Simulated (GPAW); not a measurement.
# Bands by layer and vacuum level of the (110) face of bcc Na (6-atom slab), part 2 of 4

How far below the vacuum do the levels of the (110) face of bcc Na (6-atom slab) lie, and where along the normal do they sit?

GPAW 26.7.0; DFT, PBEsol, PAW datasets of GPAW, plane waves, scalar-relativistic.

So far, work function, upper face (eV): step 2 (relaxing the atoms) 2.79.

**3. Layer-resolved bands, DOS and potential**

The main run: bands along the zone's path, each state's share in the top and middle regions, the DOS and the planar potential.

run.py reads:

```python
import json
import numpy as np
from ase import Atoms
from ase.parallel import paropen
from gpaw import GPAW, PW, FermiDirac, Mixer, MixerDif, setup_paths

setup_paths.insert(0, '.')
atoms = Atoms(['Na', 'Na', 'Na', 'Na', 'Na', 'Na'],
              cell=[[3.708321, 0.0, 0.0], [-4.944428, 3.496238, 0.0], [0.0, 0.0, 28.139156]],
              scaled_positions=[[1.0, 1.0, 0.758424], [1.0, 0.5, 0.65613], [1.0, 1.0, 0.553801], [1.0, 0.5, 0.446199], [1.0, 1.0, 0.343896], [1.0, 0.5, 0.24155]],
              pbc=(True, True, True))
params = dict(mode=PW(420),
              xc='PBEsol',
              kpts={'size': (18, 18, 1), 'gamma': True},
              occupations=FermiDirac(0.05),
              nbands=-13,
              maxiter=200,
              txt='gs.txt',
              mixer=Mixer(0.05, 8, 80))
atoms.calc = calc = GPAW(**params)
atoms.get_potential_energy()
ef = calc.get_fermi_level()
nk, ns = len(calc.get_ibz_k_points()), calc.get_number_of_spins()
out = dict(free=atoms.get_potential_energy(force_consistent=True), ef=ef, nel=calc.get_number_of_electrons(), cell=atoms.cell[:], frac=atoms.get_scaled_positions(wrap=False),
           eig=[[calc.get_eigenvalues(k, s) for k in range(nk)] for s in range(ns)], forces=atoms.get_forces(apply_constraint=False))
out['v'] = calc.get_electrostatic_potential().mean(axis=(0, 1))
out['site_potential'] = calc.get_atomic_electrostatic_potentials()
dos = calc.dos(shift_fermi_level=False)
e = ef + np.arange(-30, 12, 0.05)
out['e'], out['dos'] = e - ef, dos.raw_dos(e, width=0.15)
kpts = [[0.5, 0.0, 0.0], [0.458333, 0.0, 0.0], [0.416667, 0.0, 0.0], [0.375, 0.0, 0.0], ..., [0.025, 0.025, 0.0]]  # list cut here
bands = calc.fixed_density(kpts=kpts, symmetry='off', txt='bands.txt', convergence={'bands': -3})
out['band_e'] = [[bands.get_eigenvalues(k, s) for k in range(len(kpts))] for s in range(ns)]
bands.write('bands.gpw', mode='all')
with paropen('out.json', 'w') as f:
    json.dump(out, f, default=lambda a: a.tolist())
```

Command:

```console
gpaw-setup -f PBEsol Na > setup.log
OMP_NUM_THREADS=1 mpirun -n 4 gpaw python run.py > run.log
```

Numbers of over 12 decimals in the logs are rounded to 6 here.

The log of the run:

```text
__  _  _
 | _ |_)|_||  |
 |__||  | ||/\| - 26.7.0

units:  Angstrom and eV
cores:  4
OpenMP: True

Versions:

Paths:

Git-hashes:

OMP_NUM_THREADS: 1

Environment variables:
  GPAW_CPUPY:          False
  GPAW_DEBUG:          False
  GPAW_MPI_BACKEND:    cgpaw
  GPAW_MPI_OPTIONS:    None
  GPAW_NO_C_EXTENSION: False
  GPAW_NO_GPU_MPI:     False
  GPAW_TRACE:          False
  GPAW_USE_GPUS:       False

Input parameters:
  mode=PW(ecut=420.0),
  kpts=MonkhorstPack(size=(18, 18, 1), gamma=True),
  maxiter=200,
  mixer=Pulay(name='pulay', nmaxold=8, beta=0.05, weight=80, sigma=0.015, g_ss=None),
  nbands=-13,
  occupations=Occupations(name='fermi-dirac', width=0.05, fixmagmom=False),
  xc=XC(name='PBEsol')

Diagonalizing LCAO Hamiltonian
Converting LCAO to pw mode

         Na

             Na

         Na

             Na

         Na

             Na

Atoms  # Å, Bohr magnetons
|   | symbol |         x |        y |         z |    initial magnetic moments |
|---|--------|-----------|----------|-----------|-----------------------------|
| 0 |     Na | -1.236107 | 3.496238 | 21.341411 | ( 0.0000,  0.0000,  0.0000) |
| 1 |     Na |  1.236107 | 1.748119 | 18.462944 | ( 0.0000,  0.0000,  0.0000) |
| 2 |     Na | -1.236107 | 3.496238 | 15.583493 | ( 0.0000,  0.0000,  0.0000) |
| 3 |     Na |  1.236107 | 1.748119 | 12.555663 | ( 0.0000,  0.0000,  0.0000) |
| 4 |     Na | -1.236107 | 3.496238 |  9.676943 | ( 0.0000,  0.0000,  0.0000) |
| 5 |     Na |  1.236107 | 1.748119 |  6.797013 | ( 0.0000,  0.0000,  0.0000) |

Unit cell  # Å
| periodic |         x |        y |         z |   lengths |     angles |
|----------|-----------|----------|-----------|-----------|------------|
|      yes |  3.708321 | 0.000000 |  0.000000 |  3.708321 |  90.000000 |
|      yes | -4.944428 | 3.496238 |  0.000000 |  6.055663 |  90.000000 |
|      yes |  0.000000 | 0.000000 | 28.139156 | 28.139156 | 144.735615 |

Number of symmetries: 2
Symmetry operations  # r_c * U_cc + t_c -> r_c
|   | kind |            matrix            |
|---|------|------------------------------|
| 0 |  E   |  1, 0, 0,  0, 1, 0,  0, 0, 1 |
| 1 |  C2  | -1, 0, 0,  0,-1, 0,  0, 0, 1 |

BZ-sampling:
  Number of BZ points: 324
  Number of IBZ points: 164

  Monkhorst-Pack size: [18, 18, 1]
  Monkhorst-Pack shift: [0.027778, 0.027778, 0.0]

K-points  # in reciprocal-cell coordinates
|     |                                coordinates |     weight |
|-----|--------------------------------------------|------------|
|   0 | ( -0.00000000,  -0.00000000,   0.00000000) | 0.00308642 |
|   1 | ( -0.00000000,   0.05555556,   0.00000000) | 0.00617284 |
|   2 | ( -0.00000000,   0.11111111,   0.00000000) | 0.00617284 |
|   3 | ( -0.00000000,   0.16666667,   0.00000000) | 0.00617284 |
|   4 | ( -0.00000000,   0.22222222,   0.00000000) | 0.00617284 |
|   5 | ( -0.00000000,   0.27777778,   0.00000000) | 0.00617284 |
|   6 | ( -0.00000000,   0.33333333,   0.00000000) | 0.00617284 |
|   7 | ( -0.00000000,   0.38888889,   0.00000000) | 0.00617284 |
|   8 | ( -0.00000000,   0.44444444,   0.00000000) | 0.00617284 |
|   9 | ( -0.00000000,   0.50000000,   0.00000000) | 0.00308642 |
| ... |                                            |            |
| 163 | (  0.50000000,   0.50000000,   0.00000000) | 0.00308642 |

Plane wave coefficients: 7162
Cutoff: 420.0 eV

Spin-components: 1 (collinear spins)
Bands:           34
Projectors:      30
Spin-degeneracy: 2
Datatype:        complex128

  Storage: CPU
  Wave functions: 637_269_888 bytes (159_317_472 per core)
  Projectors: 374_864_640 bytes (93_716_160 per core)

Parallelization:
  kpt:    4
  domain: 1
  band:   1

Density:
  Valence electrons: 42.0
  Components: 1
  Grid points: [ 18  30 135]
  Charge: 0.0  # |e|

Potential:
  Grid points: [ 18  30 135]

species:
  Na:
    name:    Sodium
    Z:       11.0
    valence: 7
    core:    4
    charge:  0.0  # [|e|]
    compensation charges:
      type: gauss
      rc: 0.37  # [Å]
      lmax: 2
    cutoffs:
      filter: 2.17  # [Å]
      core: 2.59  # [Å]
    projectors
    | kind |    occ | energy [eV] | rcut [Å] |
    |------|--------|-------------|----------|
    |   3s |  1.000 |      -2.705 |    1.201 |
    |   2p |  6.000 |     -28.654 |    1.217 |
    |   3p |  0.000 |      -0.730 |    1.217 |
    |    s |        |      24.506 |    1.201 |
    |    d |        |       0.000 |    1.238 |

    Using partial waves for Na as LCAO basis

Reference energy: -26447.895124  # eV

eigensolver:
  PPCG
  Converge bands: occupied
  niter=2

density mixing:
  Pulay-Mixer
  Linear mixing parameters: 0.05
  Old densities: 8
  Fourier metric: weight=80, sigma=0.015

occupation numbers:
  Fermi-Dirac:
    width: 0.0500  # eV

poisson solver:
  ecut: 3360.0  # eV

xc functional:
  name: PBEsol with 2 nearest neighbor stencil

Initialization done in: 5.558 s

convergence criteria:
- Maximum [total energy] change in last 3 cyles: 0.0005 eV / valence electron
- Maximum integral of absolute [dens]ity change: 0.0001 electrons / valence electron
- Maximum integral of absolute [eigenst]ate change: 4e-08 eV^2 / valence electron
maximum number of iterations: 200

SCF iterations
|iter     |     time |      energy | eigst |  dens |
|---------|----------|-------------|-------|-------|
|iter:   1|       0s |   -8.191959 | -0.52 |       |
|iter:   2|       8s |   -8.146905 | -2.40 | -1.53 |
|iter:   3|      17s |   -8.131736 | -3.64 | -1.62 |
|iter:   4|      26s |   -8.100407 | -3.54 | -1.66 |
|iter:   5|      35s |   -8.087476 | -3.43 | -1.83 |
|iter:   6|      43s |   -8.087878c| -3.94 | -2.17 |
|iter:   7|      52s |   -8.088363c| -4.55 | -2.34 |
|iter:   8|      61s |   -8.087337c| -4.39 | -2.43 |
|iter:   9|      69s |   -8.087374c| -5.39 | -2.99 |
|iter:  10|      78s |   -8.087094c| -5.11 | -3.06 |
|iter:  11|      87s |   -8.087101c| -6.15 | -3.78 |
|iter:  12|      95s |   -8.087101c| -7.17 | -4.12c|
|iter:  13|     103s |   -8.087102c| -7.58c| -4.18c|

Converged in 13 steps
SCF loop duration: 111.851 s (8.604 s/step)
Energy contributions relative to reference atoms: (reference = -26447.895124)

Energy contributions:
  Kinetic:           6.789467
  Coulomb:          -6.022498
  Zero:             -0.203181
  External:          0.000000
  Xc:               -8.638270
  Entropy:          -0.025240
  Spinorbit:         0.000000
  ----------------------------
  Free energy:      -8.099722
  Extrapolated:     -8.087102

dipole moment: (-6.956556, -9.838088, -0.000161)  # |e|*Ang

Fermi level: -0.867
Eigenvalues  # (at kpt = [-0.000, -0.000, 0.000])
| band index |      eig [eV] | occ [0-2] |
|------------|---------------|-----------|
|          0 |       -25.990 |     2.000 |
|        ... |               |           |
|         15 |       -25.719 |     2.000 |
|         16 |       -25.712 |     2.000 |
|         17 |       -25.712 |     2.000 |
|         18 |        -4.003 |     2.000 |
|         19 |        -3.745 |     2.000 |
|         20 |        -3.231 |     2.000 |
|         21 |        -2.586 |     2.000 |
|         22 |        -1.737 |     2.000 |
|         23 |        -0.827 |     0.619 |
|         24 |        -0.056 |     0.000 |
|         25 |         1.155 |     0.000 |
|         26 |         1.522 |     0.000 |
|         27 |         2.652 |     0.000 |
|         28 |         2.704 |     0.000 |
|         29 |         4.526 |     0.000 |
|         30 |         4.562 |     0.000 |
|        ... |               |           |
|         33 |         8.105 |     0.000 |

No gap
No difference between direct/indirect transitions

Forces  # eV/Ang
|       x |       y |        z |
|---------|---------|----------|
| 0.00000 | 0.00000 | -0.02006 |  # Na   0
| 0.00000 | 0.00000 |  0.01659 |  # Na   1
| 0.00000 | 0.00000 | -0.04717 |  # Na   2
| 0.00000 | 0.00000 |  0.04730 |  # Na   3
| 0.00000 | 0.00000 | -0.01725 |  # Na   4
| 0.00000 | 0.00000 |  0.02076 |  # Na   5

Force computation time: 0.527  # s
```

It took 2.3 min on 4 MPI ranks of AMD EPYC 9R45, shared host.

Numbers from this step:

- free energy: -8.100 eV
- Fermi energy: -0.8666 eV
- work function, upper face: 2.786 eV
- work function, lower face: 2.786 eV
- DOS at the Fermi level: 3.041 states/eV/cell

A(k,E), total over k along the path and E. Zero: Fermi level.

Values in eV⁻¹, 12 rows by 16 columns, each cell a mean:
```
2.96 3.39 2.15 1.18 1.15 2.09 2.22 2.45 1.52 2.03 2.57 2.26 1.30 1.04 1.86 2.24
3.69 4.36 1.17 1.15 1.19 1.62 2.60 2.65 1.34 1.44 2.74 1.83 1.02 1.34 1.06 2.72
3.26 2.23 1.20 1.09 1.08 1.34 2.79 2.31 1.14 1.28 3.00 1.42 1.14 1.03 1.22 2.45
0.46 1.23 1.28 1.12 1.12 1.20 3.16 2.13 1.27 1.59 2.11 1.33 1.12 1.13 1.14 2.42
0.12 0.47 1.57 1.15 1.15 1.53 1.05 1.68 1.98 1.78 0.54 1.68 1.18 1.12 1.34 1.43
0.06 0.11 1.46 1.45 1.44 1.64 0.23 0.28 0.88 0.34 0.11 1.24 1.56 1.36 1.76 0.50
0.04 0.05 0.50 1.95 1.98 0.68 0.07 0.08 0.11 0.08 0.05 0.31 1.78 2.04 1.15 0.10
0.03 0.03 0.08 0.45 0.48 0.10 0.04 0.04 0.05 0.04 0.03 0.07 0.33 0.60 0.16 0.05
0.02 0.02 0.04 0.08 0.08 0.04 0.03 0.03 0.03 0.02 0.02 0.03 0.07 0.09 0.05 0.03
0.01 0.02 0.02 0.04 0.04 0.03 0.02 0.02 0.02 0.02 0.02 0.02 0.04 0.04 0.03 0.02
0.01 0.01 0.02 0.02 0.02 0.02 0.02 0.01 0.01 0.01 0.01 0.02 0.02 0.03 0.02 0.02
0.01 0.01 0.01 0.02 0.02 0.01 0.01 0.01 0.01 0.01 0.01 0.01 0.02 0.02 0.01 0.01
```
Columns: k along the path (Å⁻¹) from 0 to 5.53 (not evenly spaced); rows upwards: E (eV) from -7.7 to 3.28.

A(k,E), top over k along the path and E. Zero: Fermi level.

Ten even steps from '0' (0.00 eV⁻¹) to '9' (1.00 eV⁻¹), each cell a mean:
```
557942111245754312766421111346
576623222345357433555523223354
789431333136556223356312332265
677232111235553322354321111346
543323323333443222264223223234
112322222324763222344222223236
000322333223643333323322332235
000232212233123333202322112232
000132222232002333000332222330
000023323331000110000233223320
000013333320000000000133333200
000002333200000000000013333100
000000232000000000000001321000
000000000000000000000000000000
000000000000000000000000000000
000000000000000000000000000000
000000000000000000000000000000
000000000000000000000000000000
000000000000000000000000000000
000000000000000000000000000000
000000000000000000000000000000
000000000000000000000000000000
```
Columns: k along the path (Å⁻¹) from 0 to 5.53 (not evenly spaced); rows upwards: E (eV) from -7.7 to 3.28.

A(k,E), middle over k along the path and E. Zero: Fermi level.

Values in eV⁻¹, 12 rows by 16 columns, each cell a mean:
```
0.43 0.46 0.26 0.07 0.07 0.24 0.25 0.32 0.20 0.26 0.36 0.28 0.09 0.06 0.18 0.28
0.57 0.66 0.14 0.11 0.11 0.20 0.40 0.36 0.14 0.18 0.41 0.24 0.10 0.12 0.12 0.39
0.52 0.34 0.15 0.13 0.12 0.17 0.41 0.35 0.20 0.20 0.45 0.19 0.13 0.12 0.13 0.37
0.08 0.20 0.19 0.12 0.12 0.18 0.48 0.33 0.14 0.23 0.33 0.20 0.13 0.11 0.17 0.36
0.02 0.08 0.23 0.19 0.19 0.21 0.17 0.26 0.31 0.27 0.09 0.25 0.18 0.20 0.18 0.22
0.01 0.02 0.23 0.21 0.20 0.26 0.04 0.05 0.16 0.06 0.02 0.20 0.23 0.17 0.27 0.09
0.01 0.01 0.08 0.31 0.31 0.11 0.01 0.01 0.02 0.01 0.01 0.05 0.28 0.33 0.18 0.02
0.00 0.00 0.01 0.09 0.09 0.02 0.01 0.01 0.01 0.01 0.01 0.01 0.06 0.11 0.03 0.01
0.00 0.00 0.01 0.01 0.01 0.01 0.00 0.00 0.00 0.00 0.00 0.01 0.01 0.01 0.01 0.00
0.00 0.00 0.00 0.01 0.01 0.00 0.00 0.00 0.00 0.00 0.00 0.00 0.01 0.01 0.00 0.00
0.00 0.00 0.00 0.00 0.00 0.00 0.00 0.00 0.00 0.00 0.00 0.00 0.00 0.00 0.00 0.00
0.00 0.00 0.00 0.00 0.00 0.00 0.00 0.00 0.00 0.00 0.00 0.00 0.00 0.00 0.00 0.00
```
Columns: k along the path (Å⁻¹) from 0 to 5.53 (not evenly spaced); rows upwards: E (eV) from -7.7 to 3.28.

Peaks of A(k,E) at the labelled points: for each region the eleven nearest the zero at most, each over 6 % of that point's highest, and the highest may be left out; weight and spread sum the levels within three half widths or 0.3 eV, so near peaks share levels. Peaks of the spectral function, the first 40 of 78 rows:

| point | weight on | E (eV) | A (1/eV) | weight near the peak | rms spread of levels (eV) |
| --- | --- | --- | --- | --- | --- |
| (½,0) | total | 1.42 | 4.676 | 5 | 0.331 |
| (½,0) | total | 1.98 | 3.976 | 5 | 0.422 |
| (½,0) | total | 2.6 | 2.859 | 3 | 0.342 |
| (½,0) | total | 2.8 | 2.83 | 3 | 0.303 |
| (½,0) | top | 1.44 | 0.846 | 1.11 | 0.383 |
| (½,0) | top | 1.98 | 0.889 | 1.113 | 0.421 |
| (½,0) | top | 2.6 | 0.64 | 0.675 | 0.34 |
| (½,0) | middle | 0.76 | 0.513 | 0.508 | 0.224 |
| (½,0) | middle | 1.38 | 0.732 | 0.813 | 0.322 |
| (½,0) | middle | 1.96 | 0.629 | 0.597 | 0.266 |
| (½,0) | middle | 2.84 | 0.475 | 0.459 | 0.267 |
| Γ | total | -2.92 | 2.521 | 3 | 0.321 |
| Γ | total | -2.38 | 2.094 | 2 | 0.257 |
| Γ | total | -1.72 | 1.935 | 1 | 0 |
| Γ | total | -0.88 | 1.844 | 1 | 0 |
| Γ | total | 0.04 | 1.848 | 1 | 0 |
| Γ | total | 0.8 | 1.821 | 1 | 0 |
| Γ | total | 2.04 | 2.104 | 2 | 0.184 |
| Γ | total | 2.36 | 2.114 | 2 | 0.184 |
| Γ | top | -2.88 | 0.391 | 0.487 | 0.303 |
| Γ | top | -2.36 | 0.477 | 0.42 | 0.254 |
| Γ | top | -1.72 | 0.456 | 0.241 | 0 |
| Γ | top | -0.88 | 0.394 | 0.211 | 0 |
| Γ | top | 0.04 | 0.463 | 0.254 | 0 |
| Γ | top | 0.8 | 0.463 | 0.259 | 0 |
| Γ | top | 2.04 | 0.472 | 0.381 | 0.175 |
| Γ | middle | -3.12 | 0.452 | 0.274 | 0.063 |
| Γ | middle | -2.36 | 0.473 | 0.286 | 0.123 |
| Γ | middle | -1.74 | 0.166 | 0.061 | 0 |
| Γ | middle | -0.88 | 0.358 | 0.209 | 0 |
| Γ | middle | 0.04 | 0.167 | 0.082 | 0 |
| Γ | middle | 0.8 | 0.219 | 0.123 | 0 |
| Γ | middle | 2.02 | 0.219 | 0.151 | 0.144 |
| (0,½) | total | 0.14 | 5.228 | 6 | 0.289 |
| (0,½) | total | 0.62 | 4.236 | 4 | 0.228 |
| (0,½) | total | 1.4 | 3.782 | 2 | 0 |
| (0,½) | total | 2.18 | 3.67 | 2 | 0 |
| (0,½) | total | 3.06 | 3.57 | 2 | 0 |
| (0,½) | top | 0.18 | 0.778 | 0.961 | 0.271 |
| (0,½) | top | 0.64 | 0.957 | 0.833 | 0.224 |

The planar mean, electrostatic potential oscillates, so the rows of the table below give means over windows of 2.92 Å about each position, cut where the curve ends. Its maxima inside the range that stand out by 2 % of the span (Å: eV): 8.2: 1.75, 11.2: 1.74, 14.1: 1.95, 17.0: 1.74, 19.9: 1.75. Its minima: 6.8: -3.33, 9.7: -3.19, 12.5: -3.18, 15.6: -3.18, 18.4: -3.19, 21.4: -3.33.

From the Fermi level. Table of planar mean, electrostatic potential by z; means over each step:

| z (Å) | planar mean, electrostatic potential (eV) |
| --- | --- |
| 1.46 | 2.78 |
| 4.38 | 2.35 |
| 7.30 | -0.309 |
| 10.22 | -0.213 |
| 13.14 | -0.130 |
| 16.06 | -0.212 |
| 18.98 | -0.211 |
| 21.90 | -0.199 |
| 24.82 | 2.72 |
| 27.74 | 2.79 |

DOS against E, zero at the Fermi level; read off at these points:

| E (eV) | DOS (states/eV/cell) |
| --- | --- |
| -4.40 | 0 |
| -4.10 | 0 |
| -3.90 | 0 |
| -3.60 | 0 |
| -3.30 | 0.032 |
| -3.10 | 0.343 |
| -2.80 | 0.939 |
| -2.50 | 1.13 |
| -2.30 | 1.48 |
| -2.00 | 1.59 |
| -1.70 | 1.83 |
| -1.50 | 2.25 |
| -1.20 | 2.15 |
| -0.90 | 2.29 |
| -0.70 | 2.83 |
| -0.40 | 2.69 |
| -0.20 | 2.87 |
| 0.00 | 3.04 |
| 0.10 | 2.99 |
| 0.40 | 3.76 |
| 0.60 | 3.35 |
| 0.90 | 4.12 |
| 1.20 | 3.85 |
| 1.40 | 3.44 |
| 1.70 | 3.90 |
| 2.00 | 4.31 |
| 2.20 | 4.21 |
| 2.50 | 5.60 |
| 2.80 | 5.06 |
| 3.00 | 4.65 |
| 3.30 | 4.67 |

Electrostatic potential energy averaged over the atom's compensation charge by atom:

| atom | electrostatic potential energy averaged over the atom's compensation charge (eV) |
| --- | --- |
| Na1 | -30.1 |
| Na2 | -29.9 |
| Na3 | -29.9 |
| Na4 | -29.9 |
| Na5 | -29.9 |
| Na6 | -30.1 |

States with weight above 0.08 nearest the zero at (½,0) of the zone, within the window kept, -3.1 to 3.3 eV (levels that the program groups as degenerate share a row):

| E (eV) | weight, total | weight, top | weight, middle |
| --- | --- | --- | --- |
| 0.74 | 1.00 | 0.07 | 0.24 |
| 0.96 | 1.00 | 0.17 | 0.01 |
| 1.19 | 1.00 | 0.06 | 0.26 |
| 1.43 | 1.00 | 0.24 | 0.26 |
| 1.45 | 1.00 | 0.17 | 0.01 |
| 1.95 | 1.00 | 0.23 | 0.27 |
| 2.02 | 1.00 | 0.23 | 0.06 |
| 2.57 | 1.00 | 0.24 | 0.06 |
| 2.85 | 1.00 | 0.20 | 0.21 |

States with weight above 0.08 nearest the zero at Γ of the zone, within the window kept, -3.1 to 3.3 eV (levels that the program groups as degenerate share a row):

| E (eV) | weight, total | weight, top | weight, middle |
| --- | --- | --- | --- |
| -3.14 | 1.00 | 0.07 | 0.26 |
| -2.88 | 1.00 | 0.18 | 0.02 |
| -2.37 | 1.00 | 0.24 | 0.27 |
| -1.72 | 1.00 | 0.24 | 0.06 |
| -0.87 | 1.00 | 0.21 | 0.21 |
| 0.04 | 1.00 | 0.25 | 0.08 |
| 0.81 | 1.00 | 0.26 | 0.12 |
| 2.02 | 1.00 | 0.25 | 0.12 |
| 2.39 | 1.00 | 0.13 | 0.03 |

States with weight above 0.08 nearest the zero at (0,½) of the zone, within the window kept, -3.1 to 3.3 eV (levels that the program groups as degenerate share a row):

| E (eV) | weight, total | weight, top | weight, middle |
| --- | --- | --- | --- |
| -0.06 | 2.00 | 0.13 | 0.49 |
| 0.18 | 2.00 | 0.34 | 0.04 |
| 0.64 | 2.00 | 0.50 | 0.48 |
| 1.40 | 2.00 | 0.47 | 0.14 |
| 2.18 | 2.00 | 0.42 | 0.44 |
| 3.06 | 2.00 | 0.54 | 0.12 |

States with weight above 0.08 nearest the zero at (½,½) of the zone, within the window kept, -3.1 to 3.3 eV (levels that the program groups as degenerate share a row):

| E (eV) | weight, total | weight, top | weight, middle |
| --- | --- | --- | --- |
| -0.06 | 2.00 | 0.13 | 0.49 |
| 0.18 | 2.00 | 0.34 | 0.04 |
| 0.64 | 2.00 | 0.50 | 0.48 |
| 1.40 | 2.00 | 0.47 | 0.14 |
| 2.18 | 2.00 | 0.42 | 0.44 |
| 3.06 | 2.00 | 0.54 | 0.12 |

The largest force component on a free atom is 0.021 eV/Å, so the atoms are at rest for these settings too.

(Part 2 of 4 ends here.)

[Logs are printed without paths, hosts, clocks, repeated set-up lines and the standing remarks that a program may print on its own settings, such as how far it seeks lower states.]

[Hosts, paths, dates, database ids (printed as entryN), source tags and the programs' standing remarks are cut or masked in the printed files.]

[Maps of the electrostatic potential energy from the unnamed code leave out the sawtooth potential of an applied field or a dipole correction, so their vacuum need not be flat; work functions include it.]
